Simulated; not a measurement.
# Angle-resolved view of the (001) face of hcp Lu (6-atom slab)

How far below the vacuum do the levels of the (001) face of hcp Lu (6-atom slab) lie, and where along the normal do they sit?

Calculated with an electronic-structure code; DFT, PBE, plane-wave PAW, default files, scalar-relativistic, in the first sound run; inputs show where later runs differ.

## (1) The structure

Symmetry: P6_3/mmc, No. 194, hexagonal system. Conventional cell: a = 3.503 Å, b = 3.503 Å, c = 5.551 Å, α = 90.00°, β = 90.00°, γ = 120.00°. Lu has 12 Lu at 3.43 to 3.50 Å nearest.

As a file:

```cif
data_structure
_symmetry_space_group_name_H-M 'P6_3/mmc'
_symmetry_Int_Tables_number 194
_cell_length_a 3.5031
_cell_length_b 3.5031
_cell_length_c 5.5509
_cell_angle_alpha 90.000
_cell_angle_beta 90.000
_cell_angle_gamma 120.000
_cell_volume 58.99
loop_
_atom_site_label
_atom_site_type_symbol
_atom_site_symmetry_multiplicity
_atom_site_Wyckoff_symbol
_atom_site_fract_x
_atom_site_fract_y
_atom_site_fract_z
_atom_site_occupancy
Lu1 Lu 2 c 0.66667 0.33333 0.75000 1
```

## (2) The crystal that the slab is cut from

The crystal itself, as given and without relaxation, is the reference for what the surface changes.

input.yaml

```yaml
crystal:
  lattice:
    - [3.5031, 0.0, 0.0]
    - [-1.75155, 3.033773592, 0.0]
    - [0.0, 0.0, 5.5509]
  atoms:
    - { symbol: Lu, position: [0.6666666667, 0.3333333333, 0.75] }
    - { symbol: Lu, position: [0.3333333333, 0.6666666667, 0.25] }
kpoints:
  mp_grid: { grid: [12, 12, 8] }
scf:
  occupations: { method: fermi_dirac, width: 0.05 }
  n_extra_bands: 12
hamiltonian:
  xc: pbe
  pseudopotentials: { kind: paw }
output:
  forces: true
  stress: true
  dos:
    projected: true
    de: 0.05
    e_range: [-30, 12]
    nscf_kmesh: { grid: [18, 18, 10] }
```

Launch:

```sh
> dft run input.yaml --threads 4 --pin off --max-ram 14336MiB --backend cpu --events-out ev --progress --plain --runs-dir out
```

Numbers of over 12 decimals in the logs are rounded to 6 here.

The log of the run:

```text
Lu: projections on atomic orbitals take those of the free atom [Kr 4d10] 4f14 5s2 5p6 5d1 6s2, of charge +0.00 (hamiltonian.pseudopotentials.projection_atoms); the dataset's partial waves leave at most 5.1e-5 of an orbital's norm unspanned inside its sphere
scf.n_extra_bands = 12 over 25 filled bands (N_el = 50.0): the run solves 37 bands
Engine: dft, aarch64-unknown-linux-gnu
Pseudopotentials: kind: paw
Pseudopotential: Lu, paw, valence charge 25, recommended cutoff 420 eV (normal), Lu.paw
Functional definition: PBE
  parameter kappa = 0.804
  parameter beta = 0.066725
  exchange = pbe_x(kappa = kappa, mu = beta*pi^2/3)
  correlation = pbe_c(beta = beta)
Crystal: 2 atoms, lattice volume = 58.993 Å³
Basis set: ecut = 420 eV, 1117 PW (Γ), exchange–correlation on 48×48×80 points (8 copies of the dense FFT grid, shifted against one another)
Bands: 37, of which v1, the nominal top of the filled ones, is band 25 counted from 1 (24 counted from 0)
Symmetry: 24 space group operations
Space group: P63/mmc (ITA 194), of the structure as read, at distance tolerance 3.9e-5 Å
k-points: 95 of 1152
Non-local potential: Lu, projectors of the file, l = 0: 3, l = 1: 2, l = 2: 2, l = 3: 3
PAW form: soft (Blöchl's): semilocal exchange-correlation on the pseudo side does not see the compensation charge
PAW one-centre angular grid: Lu, 590 points (default); XC on 64 Gauss nodes
Initial density: superposition of atomic densities (neutral atoms: chi_scale 0, normalization atom), corrected by the library's trained network
Initial wavefunctions: pseudopotential atomic-orbital guess
Functional: x = pbe(κ = 0.804, μ = 0.219515), c = pbe(β = 0.066725)
SCF iter   1: F=—  HF=-29464.867875 eV  |F-HF|=—  |Δ(HF+E_count)|=         —  Δρ=1.85e-3  dr2=1.35e-3  ethr=1.77e-3  ⟨swp⟩=5.3  Hψ=15585  notcnv=0  defer=21
preconditioner: auto → Kerker (q_TF=auto, 2.654 Å⁻¹)  [metal: Δε(μ)=0.022 eV  Ē_g=15.333 eV  σ=0.050 eV  W_gap=0.11  n_scr=22 (ndim 8)  ℏωp=32.8 eV  f_vac=0.000  D(μ)=3.55/eV (n_scr^D=34)]
SCF iter   2: F=—  HF=-29464.862375 eV  |F-HF|=—  |Δ(HF+E_count)|=   5.50e-3  Δρ=1.89e-3  dr2=1.65e-3  ethr=2.71e-6  ⟨swp⟩=3.7  Hψ=10136  notcnv=0  defer=190
SCF iter   3: F=—  HF=-29464.860594 eV  |F-HF|=—  |Δ(HF+E_count)|=   1.78e-3  Δρ=9.59e-4  dr2=4.66e-4  ethr=2.71e-6  ⟨swp⟩=3.0  Hψ=7210  notcnv=0  defer=190
SCF iter   4: F=—  HF=-29464.860521 eV  |F-HF|=—  |Δ(HF+E_count)|=   7.25e-5  Δρ=3.97e-4  dr2=8.34e-5  ethr=9.32e-7  ⟨swp⟩=2.0  Hψ=5692  notcnv=0  defer=190
SCF iter   5: F=—  HF=-29464.860524 eV  |F-HF|=—  |Δ(HF+E_count)|=   3.24e-6  Δρ=7.15e-5  dr2=2.74e-6  ethr=1.67e-7  ⟨swp⟩=2.0  Hψ=5187  notcnv=0  defer=190
SCF iter   6: F=—  HF=-29464.860526 eV  |F-HF|=—  |Δ(HF+E_count)|=   1.46e-6  Δρ=1.37e-5  dr2=5.50e-8  ethr=2.00e-10  ⟨swp⟩=11.5  Hψ=27656  notcnv=0
SCF iter   7: F=—  HF=-29464.860525 eV  |F-HF|=—  |Δ(HF+E_count)|=   7.08e-7  Δρ=5.40e-6  dr2=9.08e-9  ethr=1.10e-10  ⟨swp⟩=7.1  Hψ=16769  notcnv=0
SCF iter   8: F=—  HF=-29464.860525 eV  |F-HF|=—  |Δ(HF+E_count)|=   2.80e-7  Δρ=2.90e-6  dr2=1.46e-9  ethr=1.82e-11  ⟨swp⟩=7.5  Hψ=17564  notcnv=0
SCF iter   9: F=-29464.860525 eV  HF=-29464.860525 eV  |F-HF|=9.86e-10  |Δ(HF+E_count)|=   3.09e-8  Δρ=4.41e-7  dr2=5.30e-11  ethr=2.92e-12  ⟨swp⟩=6.0  Hψ=14265  notcnv=0
SCF 1 converged in 9 iterations: F = -29464.860525 eV  dr2 = 5.30e-11
  greatest PAW one-centre occupation: 0.998 electrons in one spin orbital (limit 2), on the Lu atom at site 1 (counted from 0), in its partial waves of l = 0
NSCF: frozen V_eff on 222 k-points
SCF converged after 9 iterations
Free energy (F): -29464.860525 eV
Harris-Foulkes:  -29464.860525 eV  (|F-HF|=9.86e-10)
Internal energy: -29464.831070 eV  (E = F + TS)
E sigma→0 (E₀):  -29464.845798 eV
Entropy (-TS):   -0.029454 eV (-14.727 meV/atom)
Fermi energy:    13.523785 eV
--- Per-component energies (eV) ---
  E_band       = -18.638458
  E_kinetic    = 834.968996
  E_local      = -13519.084267  (includes V_loc(G=0)·N_el)
  E_nonlocal   = 1153.223245
  E_hartree    = 5661.287528
  E_xc         = -435.188942
  E_vxc        = -514.980214  (∫ρ·V_xc dr)
  E_paw        = -14748.566080  (= ΣΔE_a)
  E_vpaw       = 704.658562  (= ΣTr[D̂ρ^β])
  E_aug_tail   = 0.000069  (compensation charges beyond the density's cutoff)
  E_ewald      = -8411.471619
  E_smearing   = -0.029454  (= −TS)
  E_closure    = 0.000000  (closes the sum)
  Σ components = -29464.860525   (vs F -29464.860525, Δ=0.00e0)
--- Forces (eV/Å), atoms counted from 1 ---
  atom   1  Lu     0.00000000     0.00000000    -0.00000000
  atom   2  Lu    -0.00000000    -0.00000000     0.00000000
  max |Σ_I F_I| component: 9.25e-18 eV/Å
--- Stress (GPa, compression-positive) ---
       -0.220393      -0.000000       0.000000
       -0.000000      -0.220393      -0.000000
        0.000000      -0.000000      -1.306639
  P = ⅓ Tr σ = -0.5825 GPa (-5.825 kbar)
--- Band table (eV; the first three rows and the last of 95) ---
  k-point 0: bands = [... 21 lower, 8.6441, 8.6478, 11.1033, 14.0487, 15.7273, 15.7273, 16.0054, 16.4229, ... 8 higher]
  k-point 1: bands = [... 21 lower, 8.6443, 8.6477, 10.9502, 14.0332, 15.6663, 15.6663, 15.8867, 16.3249, ... 8 higher]
  k-point 2: bands = [... 21 lower, 8.6447, 8.6473, 10.5041, 14.0807, 15.5639, 15.5769, 15.5769, 16.0951, ... 8 higher]
  k-point 94: bands = [... 21 lower, 8.6249, 12.9538, 12.9538, 13.0783, 13.0783, 13.8685, 13.8685, 16.8442, ... 8 higher]
```

It took 9 s on 4 threads of Arm Neoverse V1, shared host; peak memory 0.49 GiB; 35 s of CPU time.

The column dr2 measures how far the density is from self-consistency, as an energy; F and HF (Harris–Foulkes) agree once it is small.

This step gave:

- free energy: -29464.8605 eV
- energy at zero smearing: -29464.8458 eV
- smearing term TS: 0.02945 eV
- Fermi energy: 13.52 eV
- symmetry operations: 24
- pressure: -0.5825 GPa
- zero of energy: Fermi level
- share of occupied states in no projected shell: 0.0028 of the occupied states in the window
- DOS at the Fermi level: 3.761 states/eV/cell

This run's widths, added to any smearing of the DOS itself: Gaussian 0.2 eV, Lorentzian 0.2 eV plus 0.03 an eV of depth. The intensity by binding energy, zero at the Fermi level; values in % of the maximum within 13 eV:

```
binding energy (eV)  21.2 eV  150 eV  1486.7 eV  5950 eV
                 -1     2.31   0.106      0.121    0.207
                  0     61.5   0.188      0.545     2.28
                  1     53.6   0.272      0.586     2.16
                  2     38.7   0.457      0.694     2.02
                  3     15.2    1.00       1.10     1.83
                  4     7.08    4.26       4.30     4.71
                  5     46.0    89.9       89.9     89.9
                  6     2.02    3.20       3.20     3.28
                  7    0.669   0.854      0.859    0.911
                  8    0.361   0.389      0.393    0.446
                  9    0.233   0.222      0.226    0.282
                 10    0.166   0.143      0.148    0.208
                 11    0.125   0.101      0.105    0.172
                 12        -  0.0747     0.0800    0.155
                 13        -  0.0579     0.0638    0.150
                 14        -  0.0464     0.0532    0.152
                 15        -  0.0384     0.0463    0.162
                 16        -  0.0326     0.0419    0.180
                 17        -  0.0284     0.0397    0.207
                 18        -  0.0255     0.0394    0.246
                 19        -  0.0237     0.0413    0.304
                 20        -  0.0229     0.0460    0.390
                 21        -  0.0235     0.0551    0.526
                 22        -  0.0261     0.0719    0.756
                 23        -  0.0326      0.105     1.19
                 24        -  0.0488      0.180     2.14
                 25        -  0.0987      0.402     4.94
                 26        -   0.361       1.56     19.4
                 27        -    1.08       4.70     58.8
                 28        -   0.213      0.910     11.3
```

The spectra weight each projected shell by its atomic cross section (Dirac–Hartree–Slater) and angular factor, for unpolarised light with the analyser at 45° from the beam. Broadening, on top of any smearing of the DOS itself: a Gaussian of 0.2 eV and a Lorentzian of 0.2 eV plus 0.03 times the binding energy (full widths), Fermi edge at 20 K. Curves are cut 10 eV under the photon energy, above any shell that the free atom's threshold puts out of reach, or at the lower edge of the window: 11.2 eV at 21.2 eV, 28.6 eV at 150 eV, 28.6 eV at 1486.7 eV and 28.6 eV at 5950 eV. Dipole terms alone, which is rough above 3 keV; no background, satellites or final-state effects.

Share of each shell in the spectrum's area (%), by photon energy:

| shell | 21.2 eV | 150 eV | 1486.7 eV | 5950 eV |
| --- | --- | --- | --- | --- |
| Lu 5p | 0.0 | 2.8 | 10.9 | 58.6 |
| Lu 5d | 84.9 | 0.1 | 1.5 | 3.4 |
| Lu 4f | 14.8 | 97.1 | 87.4 | 37.2 |

At the Fermi level the DOS is 3.76 states/eV a cell, and on the broadened curves Lu 5d holds 88 % of the total there.

## (3) Relaxation

System of this step: Lu. The cell holds 6 atoms: 6 Lu. Its edges and angles: a = 3.503 Å, b = 3.503 Å, c = 26.877 Å, α = 90.0°, β = 90.0°, γ = 120.0°. It derives from Lu. How the cell was made: stoichiometric; both faces alike. Regions: L1, 1 atom (1 Lu); L2, 1 atom (1 Lu); L3, 1 atom (1 Lu); rest, 3 atoms (3 Lu). Vacuum lies along c.

The cut or typed positions aren't at rest, and spectra shift with geometry, so the relaxation comes first. 2 atoms are held to stand for the bulk.

input.yaml

```yaml
crystal:
  lattice:
    - [3.5031, 0.0, 0.0]
    - [-1.75155, 3.033773592, 0.0]
    - [0.0, 0.0, 26.87725]
  atoms:
    - { symbol: Lu, position: [0.333333333, 0.666666667, 0.758159782] }
    - { symbol: Lu, position: [0.666666667, 0.333333333, 0.654895869] }
    - { symbol: Lu, position: [0.333333333, 0.666666667, 0.551631956] }
    - { symbol: Lu, position: [0.666666667, 0.333333333, 0.448368044] }
    - { symbol: Lu, position: [0.333333333, 0.666666667, 0.345104131] }
    - { symbol: Lu, position: [0.666666667, 0.333333333, 0.241840218] }
kpoints:
  mp_grid: { grid: [12, 12, 1] }
scf:
  occupations: { method: fermi_dirac, width: 0.05 }
  n_extra_bands: 8
hamiltonian:
  xc: pbe
  pseudopotentials: { kind: paw }
output:
  forces: true
  write_potential: true
  volumetric_format: []
relax:
  f_tol: 0.03
  max_steps: 45
  constraints: [{ sites: [2, 3] }]
```

The log of the run:

```text
[...]
Crystal: 6 atoms, lattice volume = 285.641 Å³
Basis set: ecut = 420 eV, 5567 PW (Γ), exchange–correlation on 48×48×360 points (8 copies of the dense FFT grid, shifted against one another)
Bands: 83, of which v1, the nominal top of the filled ones, is band 75 counted from 1 (74 counted from 0)
Symmetry: 12 space group operations
[...]
k-points: 19 of 144
[...]
SCF iter   1: F=—  HF=-88393.115881 eV  |F-HF|=—  |Δ(HF+E_count)|=         —  Δρ=5.34e-3  dr2=3.34e0  ethr=1.77e-3  ⟨swp⟩=6.5  Hψ=6077  notcnv=0
[...]
SCF iter   8: F=-88393.053319 eV  HF=-88393.053323 eV  |F-HF|=3.81e-6  |Δ(HF+E_count)|=   8.73e-7  Δρ=2.69e-5  dr2=5.85e-6  ethr=1.50e-8  ⟨swp⟩=14.2  Hψ=21766  notcnv=0
SCF 1 converged in 8 iterations: F = -88393.053319 eV  dr2 = 5.85e-6
[...]
relax step   1: F+E_penalty+E_count = -88393.05331917 eV  Δ(F+E_penalty+E_count) = +0.000e0 eV  max|allowed force component| = 1.615e-1 eV/Å  Δτ_max = 0.0000 Å  (8 SCF iters, dr2 threshold 2.25e-5 eV, accepted)
[...]
iter 1 solved again at ethr=5.09e-4 eV; its pass at ethr=3.10e-3 eV (dr2=7.63e-1 eV) is discarded
[...]
SCF iter   9: F=-88393.068919 eV  HF=-88393.068919 eV  |F-HF|=2.25e-7  |Δ(HF+E_count)|=   1.32e-6  Δρ=1.40e-5  dr2=1.03e-6  ethr=1.09e-9  ⟨swp⟩=12.4  Hψ=19996  notcnv=0
SCF 2 converged in 9 iterations: F = -88393.068919 eV  dr2 = 1.03e-6
  Residual-converged pass: ⟨swp⟩=1.1  Hψ=1655  notcnv=0  max |occ|·‖R‖ = 7.0e-9 eV (tolerance 1.0e-8 eV)  dr2=1.03e-6  dr2_onsite=5.73e-8  max |Δocc| = 1.2e-11
[...]
relax step   2: F+E_penalty+E_count = -88393.06891927 eV  Δ(F+E_penalty+E_count) = -1.560e-2 eV  max|allowed force component| = 1.264e-3 eV/Å  Δτ_max = 0.1146 Å  (9 SCF iters, dr2 threshold 1.63e-6 eV, accepted)
[...]
SCF iter   4: F=-88393.068920 eV  HF=-88393.068920 eV  |F-HF|=1.00e-8  |Δ(HF+E_count)|=   2.39e-7  Δρ=1.63e-6  dr2=3.03e-8  ethr=6.67e-11  ⟨swp⟩=9.6  Hψ=17116  notcnv=0
SCF 3 converged in 4 iterations: F = -88393.068920 eV  dr2 = 3.03e-8
relax step   3: F+E_penalty+E_count = -88393.06891991 eV  Δ(F+E_penalty+E_count) = -6.428e-7 eV  max|allowed force component| = 1.535e-3 eV/Å  Δτ_max = 0.0000 Å  (4 SCF iters, accepted)
NSCF: frozen V_eff on 19 k-points
the band table was solved once a step of the walk had ended and its energy, with any forces and stress, was formed, with the checks that follow a solve (7201 applications of the Hamiltonian). They found nothing against the state; the energy, forces and stress were not computed again (output.eigenvalues in the input reference)
WARN: The output density's exchange-correlation potential varies sharply where the density is thin. Do not read a vacuum level from v_tot or v_xc, or from such a field of the output density. On a cell that repeats whose density bears no net charge and no dipole along the vacuum's axis use v_es (v_loc + v_h of the components); under efield.dipole_correction with no amplitude use v_es + v_field, which holds any externa [...]
SCF converged after 4 iterations
Free energy (F): -88393.068920 eV
[...]
Internal energy: -88392.957045 eV  (E = F + TS)
E sigma→0 (E₀):  -88393.012983 eV
Entropy (-TS):   -0.111875 eV (-18.646 meV/atom)
Fermi energy:    7.226981 eV
[...]
--- Forces (eV/Å), atoms counted from 1 ---
  atom   1  Lu     0.00000000     0.00000000     0.00153533
  atom   2  Lu     0.00000000    -0.00000000    -0.00100519
  atom   3  Lu    -0.00000000     0.00000000    -0.07404630
  atom   4  Lu    -0.00000000    -0.00000000     0.07404630
  atom   5  Lu     0.00000000     0.00000000     0.00100519
  atom   6  Lu     0.00000000    -0.00000000    -0.00153533
  max |Σ_I F_I| component: 1.85e-17 eV/Å
--- Band table (eV; the first three rows and the last of 19) ---
  k-point 0: bands = [... 71 lower, 4.6438, 7.3076, 7.3095, 7.8496, 8.1166, 8.6010, 9.1767, 9.1767, ... 4 higher]
  k-point 1: bands = [... 71 lower, 4.8108, 7.3287, 7.3322, 7.7311, 8.0161, 8.5429, 8.9391, 8.9551, ... 4 higher]
  k-point 2: bands = [... 71 lower, 5.2693, 7.3093, 7.3475, 7.4414, 7.8005, 8.3395, 8.3723, 8.4210, ... 4 higher]
  k-point 18: bands = [... 71 lower, 6.5728, 6.6724, 6.7180, 6.7607, 6.9618, 6.9618, 7.5791, 7.5791, ... 4 higher]
--- Relaxed structure (3 steps of the walk, 3 accepted, 0 SCFs on fresh bases) ---
  F+E_penalty+E_count = -88393.06891991 eV   max|allowed force component| = 1.535e-3 eV/Å
  atoms:
    - { symbol: Lu, position: [0.333333, 0.666667, 0.753897] }
    - { symbol: Lu, position: [0.666667, 0.333333, 0.653771] }
    - { symbol: Lu, position: [0.333333, 0.666667, 0.551631956] }
    - { symbol: Lu, position: [0.666667, 0.333333, 0.448368] }
    - { symbol: Lu, position: [0.333333, 0.666667, 0.346229] }
    - { symbol: Lu, position: [0.666667, 0.333333, 0.246103] }
```

Wall time 26 s (4 threads); peak memory 0.98 GiB.

Step by step:

```csv
step,energy less that of the first step (eV),largest force component (eV/Å)
1,0.0000,0.1615
2,-0.0156,0.0013
3,-0.0156,0.0015
```

The run keeps the 12 symmetry operations that it works with, so distortions that break them were not tested.

The atoms that moved most (Å):

| atom | dx | dy | dz | length |
| --- | --- | --- | --- | --- |
| Lu1 | 0.000 | 0.000 | -0.115 | 0.115 |
| Lu6 | 0.000 | 0.000 | 0.115 | 0.115 |
| Lu2 | 0.000 | 0.000 | -0.030 | 0.030 |
| Lu5 | 0.000 | 0.000 | 0.030 | 0.030 |

This step gave:

```
free energy               : -88393.0689 eV
energy at zero smearing   : -88393.0130 eV
smearing term TS          : 0.1119 eV
Fermi energy              : 7.227 eV
symmetry operations       : 12
work function, upper face : 3.378 eV
work function, lower face : 3.378 eV
```

The relaxation ends 2.6 meV an atom lower, with a largest force component of 0.0015 eV/Å on the free atoms.

(Part 1 of 3 ends here.)

[Logs are printed without paths, hosts, clocks, repeated set-up lines and the standing remarks that a program may print on its own settings, such as how far it seeks lower states.]

[Hosts, paths, dates, database ids (printed as entryN), source tags and the programs' standing remarks are cut or masked in the printed files.]

[Maps of the electrostatic potential energy from the program leave out the sawtooth potential of an applied field or a dipole correction, so their vacuum need not be flat; work functions include it.]
